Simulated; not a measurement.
## Hybrid functionals on glassy 76SiO2-24MgO (mol %) (94 atoms)

Aim: see how levels and forces of glassy 76SiO2-24MgO (mol %) (94 atoms) change from semilocal to hybrid functionals, and at what cost.

Main program and level: unnamed code; Kohn-Sham DFT, PBE, PAW (set soft_2), plane waves.

This is a report of a sequence of runs, with most program output left out.

## 1. The starting structure

The cell holds 94 atoms: 26 Si, 8 Mg and 60 O. Cell: a = 10.793 Å, b = 10.793 Å, c = 10.793 Å, α = 90.0°, β = 90.0°, γ = 90.0°. 94 atoms (26 Si, 8 Mg, 60 O) placed at random at 2.34 g/cm³, melted at 4000 K for 10 ps at fixed volume with the Morse and Coulomb pair potential with partial charges (Pedone, Malavasi, Menziani, Cormack and Segre, J. Phys. Chem. B 110, 11780 (2006)). Quenched from 4000 K to 300 K at 50 K/ps and fixed volume, held 10 ps at zero pressure.

Before any run, some limits are plain. The quench rate of 50 K/ps is orders of magnitude faster than experiment, which tends to freeze in extra defects. The network of bonds at the start is that of the classical potential that made the cell, and needn't be the one that DFT or experiment would give. Only the Γ point is sampled, in a cell whose shortest periodic width is 11 Å.

## 2. Plane-wave single point

This run is the reference for what follows, at a cutoff of 420 eV.

The input, input.yaml:

```yaml
crystal:
  lattice:
    - [10.79285, 0.0, 0.0]
    - [0.0, 10.79285, 0.0]
    - [0.0, 0.0, 10.79285]
  atoms:
    - { symbol: Si, position: [0.38818, 0.31951, 0.76094] }
    - { symbol: Si, position: [0.1954, 0.4556, 0.92068] }
    - { symbol: Si, position: [0.16508, 0.11978, 0.77826] }
    - { symbol: Si, position: [0.11286, 0.99338, 0.29121] }
    - { symbol: Si, position: [0.04081, 0.45458, 0.66265] }
    - { symbol: Si, position: [0.87591, 0.18505, 0.83848] }
    - { symbol: Si, position: [0.73254, 0.96965, 0.7749] }
    - { symbol: Si, position: [0.7998, 0.25078, 0.22729] }
    - { symbol: Si, position: [0.06751, 0.34681, 0.16907] }
    - { symbol: Si, position: [0.68176, 0.32538, 0.47582] }
    - { symbol: Si, position: [0.66968, 0.35156, 0.75813] }
    - { symbol: Si, position: [0.30771, 0.28256, 0.31369] }
    - { symbol: Si, position: [0.69582, 0.98962, 0.30051] }
    - { symbol: Si, position: [0.53881, 0.33655, 0.1247] }
    - { symbol: Si, position: [0.1543, 0.85027, 0.65932] }
    - { symbol: Si, position: [0.30063, 0.47794, 0.53017] }
    - { symbol: Si, position: [0.01616, 0.61534, 0.28943] }
    - { symbol: Si, position: [0.22553, 0.98034, 0.03182] }
    - { symbol: Si, position: [0.60533, 0.6399, 0.80494] }
    - { symbol: Si, position: [0.85542, 0.76728, 0.89316] }
    - { symbol: Si, position: [0.53335, 0.62906, 0.07706] }
    - { symbol: Si, position: [0.77949, 0.74884, 0.16206] }
    - { symbol: Si, position: [0.93467, 0.68629, 0.55974] }
    - { symbol: Si, position: [0.13882, 0.72586, 0.90858] }
    - { symbol: Si, position: [0.70503, 0.84993, 0.52028] }
    - { symbol: Si, position: [0.47477, 0.09479, 0.43222] }
    - { symbol: Mg, position: [0.25391, 0.73533, 0.40525] }
    - { symbol: Mg, position: [0.88918, 0.00143, 0.10552] }
    - { symbol: Mg, position: [0.44431, 0.83688, 0.60087] }
    - { symbol: Mg, position: [0.54142, 0.60036, 0.45466] }
    - { symbol: Mg, position: [0.96546, 0.1916, 0.48203] }
    - { symbol: Mg, position: [0.49915, 0.0649, 0.95717] }
    - { symbol: Mg, position: [0.25679, 0.6999, 0.12515] }
    - { symbol: Mg, position: [0.42055, 0.9017, 0.22194] }
    - { symbol: O, position: [0.58539, 0.78916, 0.45402] }
    - { symbol: O, position: [0.54548, 0.01637, 0.31516] }
    - { symbol: O, position: [0.36912, 0.97445, 0.05506] }
    - { symbol: O, position: [0.19948, 0.06072, 0.90948] }
    - { symbol: O, position: [0.26171, 0.81584, 0.56386] }
    - { symbol: O, position: [0.35156, 0.14803, 0.37106] }
    - { symbol: O, position: [0.56926, 0.21553, 0.44918] }
    - { symbol: O, position: [0.52038, 0.47984, 0.0882] }
    - { symbol: O, position: [0.2778, 0.21222, 0.73836] }
    - { symbol: O, position: [0.03999, 0.47226, 0.24095] }
    - { symbol: O, position: [0.16892, 0.83492, 0.01727] }
    - { symbol: O, position: [0.79558, 0.27257, 0.37735] }
    - { symbol: O, position: [0.10395, 0.4423, 0.8042] }
    - { symbol: O, position: [0.85661, 0.88779, 0.81383] }
    - { symbol: O, position: [0.98958, 0.71243, 0.90146] }
    - { symbol: O, position: [0.94362, 0.56798, 0.65565] }
    - { symbol: O, position: [0.37518, 0.41036, 0.64255] }
    - { symbol: O, position: [0.19414, 0.60146, 0.96801] }
    - { symbol: O, position: [0.53003, 0.27377, 0.77594] }
    - { symbol: O, position: [0.99517, 0.63374, 0.43411] }
    - { symbol: O, position: [0.75024, 0.96593, 0.42954] }
    - { symbol: O, position: [0.42961, 0.71659, 0.15384] }
    - { symbol: O, position: [0.68044, 0.32353, 0.17162] }
    - { symbol: O, position: [0.78607, 0.10333, 0.7445] }
    - { symbol: O, position: [0.2861, 0.37028, 0.42958] }
    - { symbol: O, position: [0.23979, 0.90683, 0.31731] }
    - { symbol: O, position: [0.63154, 0.48855, 0.783] }
    - { symbol: O, position: [0.68924, 0.91187, 0.6521] }
    - { symbol: O, position: [0.71477, 0.86376, 0.2252] }
    - { symbol: O, position: [0.65014, 0.46107, 0.42985] }
    - { symbol: O, position: [0.07488, 0.08597, 0.39432] }
    - { symbol: O, position: [0.63147, 0.97259, 0.8843] }
    - { symbol: O, position: [0.83176, 0.81952, 0.03664] }
    - { symbol: O, position: [0.02255, 0.80158, 0.61198] }
    - { symbol: O, position: [0.15122, 0.04148, 0.14611] }
    - { symbol: O, position: [0.67085, 0.66123, 0.12044] }
    - { symbol: O, position: [0.43903, 0.32247, 0.24021] }
    - { symbol: O, position: [0.51548, 0.65683, 0.92951] }
    - { symbol: O, position: [0.12788, 0.38327, 0.03432] }
    - { symbol: O, position: [0.99135, 0.33587, 0.58899] }
    - { symbol: O, position: [0.80814, 0.74914, 0.52899] }
    - { symbol: O, position: [0.79471, 0.31472, 0.83698] }
    - { symbol: O, position: [0.50192, 0.22597, 0.03314] }
    - { symbol: O, position: [0.98302, 0.92574, 0.25747] }
    [... 10 atom lines left out ...]
    - { symbol: O, position: [0.70746, 0.33384, 0.61372] }
    - { symbol: O, position: [0.93775, 0.27089, 0.1808] }
    - { symbol: O, position: [0.15217, 0.99572, 0.69388] }
    - { symbol: O, position: [0.02003, 0.1775, 0.79412] }
    - { symbol: O, position: [0.14884, 0.67604, 0.25794] }
    - { symbol: O, position: [0.54571, 0.69202, 0.68663] }
kpoints:
  mp_grid: { grid: [1, 1, 1] }
hamiltonian:
  xc: pbe
scf:
  occupations: { method: fixed }
output:
  forces: true
  stress: true
  populations: true
  dos:
    method: { smearing: { sigma: 0.08 } }
    de: 0.1
    projected: { site_lists: { Mg: [Mg], O: [O], Si: [Si] } }
  eigenvalues: true
  write_density: true
  write_potential: true
  volumetric_format: npy
```

On the command line:

```bash
$ dft run input.yaml --threads 4 --pin off --max-ram 8192MiB --backend cpu --events-out ev --progress --plain --runs-dir out
```

Elapsed: 9.6 s, on 4 threads of Intel Xeon 6975P-C (Granite Rapids), shared host; peak memory 1.6 GiB; 33 s of CPU time.

Numbers from this run:

```yaml
free_energy: -66061.4623 eV
free_energy_per_atom: -702.7815 eV/atom
scf_cycles: 9
pressure: 3.423 GPa
r_m_s_force_component: 1.265 eV/Å
longest_force: 5.97 eV/Å
fermi_energy: 4.526 eV
spacing_of_highest_filled_and_lowest_empty_level: 2.259 eV
spilling_of_the_projection: 0.01215
```

The r.m.s. force component of 1.3 eV/Å and the pressure of 3.4 GPa set the scale for the differences below.

## 3. Functional HSE06

HSE06 mixes in a quarter of exact exchange at short range, which counters self-interaction, at a higher cost.

This step: Kohn-Sham DFT, HSE06, PAW (set soft_2), plane waves.

input.yaml, as its differences from that of step 2:

```diff
@@ -10,3 +10,3 @@
 hamiltonian:
-  xc: pbe
+  xc: hse06
 scf:
@@ -22,4 +22 @@
   eigenvalues: true
-  write_density: true
-  write_potential: true
-  volumetric_format: npy
```

Wall time 2.1 min (4 threads); peak memory 3.9 GiB; 8 min of CPU time.

The program notes that the exchange threshold is loose for the stress and the SCF threshold is loose for the stress.

Forces differ from the reference by 161 meV/Å r.m.s., 13 % of their size; the pressure by -4.8 GPa and the gap by +1.6 eV. It took 2.1 min and 17 cycles; the reference's time can't be set against it, since the two runs asked for unlike analyses.

Read from the output:

```
free energy                                      : -66071.2690 eV
free energy per atom                             : -702.8858 eV/atom
SCF cycles                                       : 17
pressure                                         : -1.342 GPa
r.m.s. force component                           : 1.24 eV/Å
longest force                                    : 6.055 eV/Å
Fermi energy                                     : 3.334 eV
gap (highest filled to lowest empty level) : 3.869 eV
spilling of the projection                       : 0.01224
```

Length of the force by element and coordination:

```csv
element,coordination,atoms,mean length of the force (eV/Å),spread,least,most
Mg,all,8,1.06,0.221,0.656,1.39
Mg,3,3,1.13,0.167,0.986,1.37
Mg,4,5,1.01,0.236,0.656,1.39
O,all,60,1.57,0.846,0.225,3.92
O,2,47,1.57,0.862,0.225,3.92
O,3,13,1.57,0.784,0.622,3.68
Si,all,26,2.76,1.14,0.819,6.05
```

Löwdin charges by element and coordination (they lack the spilled electrons, 0.071 e an atom on average):

```csv
element,coordination,atoms,mean charge (e),spread,least,most
Mg,all,8,1.66,0.0179,1.64,1.70
Mg,3,3,1.68,0.0128,1.66,1.70
Mg,4,5,1.65,0.0133,1.64,1.67
O,all,60,-0.898,0.108,-1.11,-0.797
O,2,47,-0.871,0.0895,-1.07,-0.797
O,3,13,-0.998,0.109,-1.11,-0.866
Si,all,26,1.82,0.0373,1.70,1.88
```

States in the cell by windows of 1 eV, zero at the Fermi level; the larger projections on atomic orbitals stand beside the total:

```csv
from (eV),to (eV),total,O p,Si p
-14,-13,0.0,0.0,0.0
-13,-12,3.8,2.6,0.2
-12,-11,8.2,5.6,0.4
-11,-10,12.2,8.6,1.0
-10,-9,15.0,10.9,1.8
-9,-8,22.6,17.3,3.8
-8,-7,27.9,21.8,4.6
-7,-6,29.2,24.3,2.8
-6,-5,45.3,39.4,2.9
-5,-4,60.2,55.2,2.4
-4,-3,58.8,55.4,1.5
-3,-2,38.2,36.5,0.7
-2,-1,30.8,29.5,0.6
-1,0,7.1,6.8,0.1
0,1,0.8,0.8,0.0
1,3,0.0,0.0,0.0
3,4,2.0,0.1,0.1
4,5,1.2,0.1,0.1
```

The curve was stored every 0.10 eV, coarse against its broadening of 0.08 eV, so these counts are rough.

With fixed occupations the program's Fermi level is the highest filled level; weight inside the gap is the broadening of levels at its edges.

Between -26 and -14 eV lie 120 more states.

The stored curve holds about 480 of the 544 electrons; the rest, give or take the few that broadening carries across the Fermi level, lie in deeper levels below its range.

The levels nearest the highest filled one (over half full), pooled over k-points and spins:

```csv
level less the highest filled one (eV),occupation
-1.19,2
-1.14,2
-0.900,2
-0.853,2
-0.679,2
0,2
3.87,0
5.00,0
5.55,0
5.64,0
5.81,0
6.05,0
```

## 4. Functional r2SCAN (500 eV)

The meta-GGA r2SCAN uses the kinetic energy density as well as the density and its gradient. Besides, the cutoff goes from 420 to 500 eV.

This step: Kohn-Sham DFT, r2SCAN, PAW (set soft_2), plane waves.

input.yaml, as its differences from that of step 3:

```diff
@@ -10,3 +10,3 @@
 hamiltonian:
-  xc: hse06
+  xc: r2scan
 scf:
```

Run time: 19 s. Hardware: 4 threads; peak memory 3.3 GiB; 73 s of CPU time.

Forces differ from the reference by 132 meV/Å r.m.s., 10 % of their size; the pressure by -4.7 GPa and the gap by +0.54 eV. It took 19 s and 9 cycles; the reference's time can't be set against it, since the two runs asked for unlike analyses.

## 5. Functional LDA

LDA has no gradient correction and tends to overbind.

This step: Kohn-Sham DFT, LDA, PAW (set soft_2), plane waves.

input.yaml, as its differences from that of step 4:

```diff
@@ -10,3 +10,3 @@
 hamiltonian:
-  xc: r2scan
+  xc: lda
 scf:
```

Wall time 7.8 s (4 threads); peak memory 1.5 GiB.

Forces differ from the reference by 159 meV/Å r.m.s., 13 % of their size; the pressure by -6.8 GPa and the gap by -0.14 eV.

## 6. Functional PBE0

PBE0 mixes in a quarter of exact exchange at all ranges.

This step: Kohn-Sham DFT, PBE0, PAW (set soft_2), plane waves.

input.yaml, as its differences from that of step 5:

```diff
@@ -10,3 +10,3 @@
 hamiltonian:
-  xc: lda
+  xc: pbe0
 scf:
```

Elapsed: 2.2 min, on 4 threads; peak memory 3.9 GiB.

Forces differ from the reference by 165 meV/Å r.m.s., 13 % of their size; the pressure by -4.9 GPa and the gap by +2.4 eV. It took 2.2 min and 18 cycles; the reference's time can't be set against it, since the two runs asked for unlike analyses.

## 7. Functional PBEsol

PBEsol restores the gradient expansion of exchange for slowly varying densities and usually gives shorter bonds in solids than PBE.

This step: Kohn-Sham DFT, PBEsol, PAW (set soft_2), plane waves.

input.yaml, as its differences from that of step 6:

```diff
@@ -10,3 +10,3 @@
 hamiltonian:
-  xc: pbe0
+  xc: pbesol
 scf:
```

Wall time 8.9 s (4 threads); peak memory 1.6 GiB; 32 s of CPU time.

Forces differ from the reference by 56 meV/Å r.m.s., 4.4 % of their size; the pressure by -2.7 GPa and the gap by -0.062 eV.

## 8. Functional B3LYP

B3LYP mixes in a fifth of exact exchange at all ranges, with LYP correlation.

This step: Kohn-Sham DFT, B3LYP, PAW (set soft_2), plane waves.

input.yaml, as its differences from that of step 7:

```diff
@@ -10,3 +10,3 @@
 hamiltonian:
-  xc: pbesol
+  xc: b3lyp
 scf:
```

Run time: 2.1 min. Hardware: 4 threads; peak memory 3.9 GiB.

Forces differ from the reference by 146 meV/Å r.m.s., 12 % of their size; the pressure by -3.3 GPa and the gap by +2.0 eV. It took 2.1 min and 17 cycles; the reference's time can't be set against it, since the two runs asked for unlike analyses.

## 9. Changed: scf.lower_state_search = "standard" and scf.n_extra_bands = 8

Changed here: scf.lower_state_search = "standard" and scf.n_extra_bands = 8.

This step: Kohn-Sham DFT, PBE, PAW (set soft_2), plane waves.

input.yaml, the sections that differ from step 8:

```yaml
hamiltonian:
  xc: pbe
scf:
  occupations: { method: fixed }
  n_extra_bands: 8
  lower_state_search: standard
output:
  forces: true
  stress: true
  populations: intrinsic
  dos:
    method: { smearing: { sigma: 0.1 } }
    de: 0.1
    projected: { site_lists: { Mg: [Mg], O: [O], Si: [Si] } }
  eigenvalues: true
# crystal, kpoints: as in step 8
```

Run time: 7.2 s. Hardware: 4 threads; peak memory 1.4 GiB.

Forces differ from the reference by 0.018 meV/Å r.m.s., 0.0015 % of their size.

## 10. Cost against change

Differences are against the plane-wave reference (Kohn-Sham DFT, PBE, PAW (set soft_2), plane waves), whose r.m.s. force component is 1.27 eV/Å. Energies are set beside the reference only for runs with its functional, potentials and electron count. Times are for 4 threads of Intel Xeon 6975P-C (Granite Rapids), shared host. The reference's time includes grids, which some other runs skip.

```csv
run,"Δ force, r.m.s. (meV/Å)",share of r.m.s. force (%),Δ energy (meV/atom),Δ pressure (GPa),Δ gap (eV),cycles,time,host memory (GiB)
reference,-,-,-,-,-,9,9.6 s,1.6
functional HSE06,161,12.8,-,-4.77,1.61,17,2.1 min,3.9
functional r2SCAN (500 eV),132,10.4,-,-4.74,0.540,9,19 s,3.3
functional LDA,159,12.6,-,-6.83,-0.138,10,7.8 s,1.5
functional PBE0,165,13.0,-,-4.86,2.38,18,2.2 min,3.9
functional PBEsol,55.7,4.40,-,-2.67,-0.0617,10,8.9 s,1.6
functional B3LYP,146,11.5,-,-3.25,1.96,17,2.1 min,3.9
scf.lower_state_search = "standard" and scf.n_extra_bands = 8,0.018,0.0015,0,0,0,10,7.2 s,1.4
```

(Part 1 of 2 ends here.)

[Logs are printed without paths, hosts, clocks, repeated set-up lines and the standing remarks that a program may print on its own settings, such as how far it seeks lower states.]

[Hosts, paths, dates, database ids (printed as entryN), source tags and the programs' standing remarks are cut or masked in the printed files.]
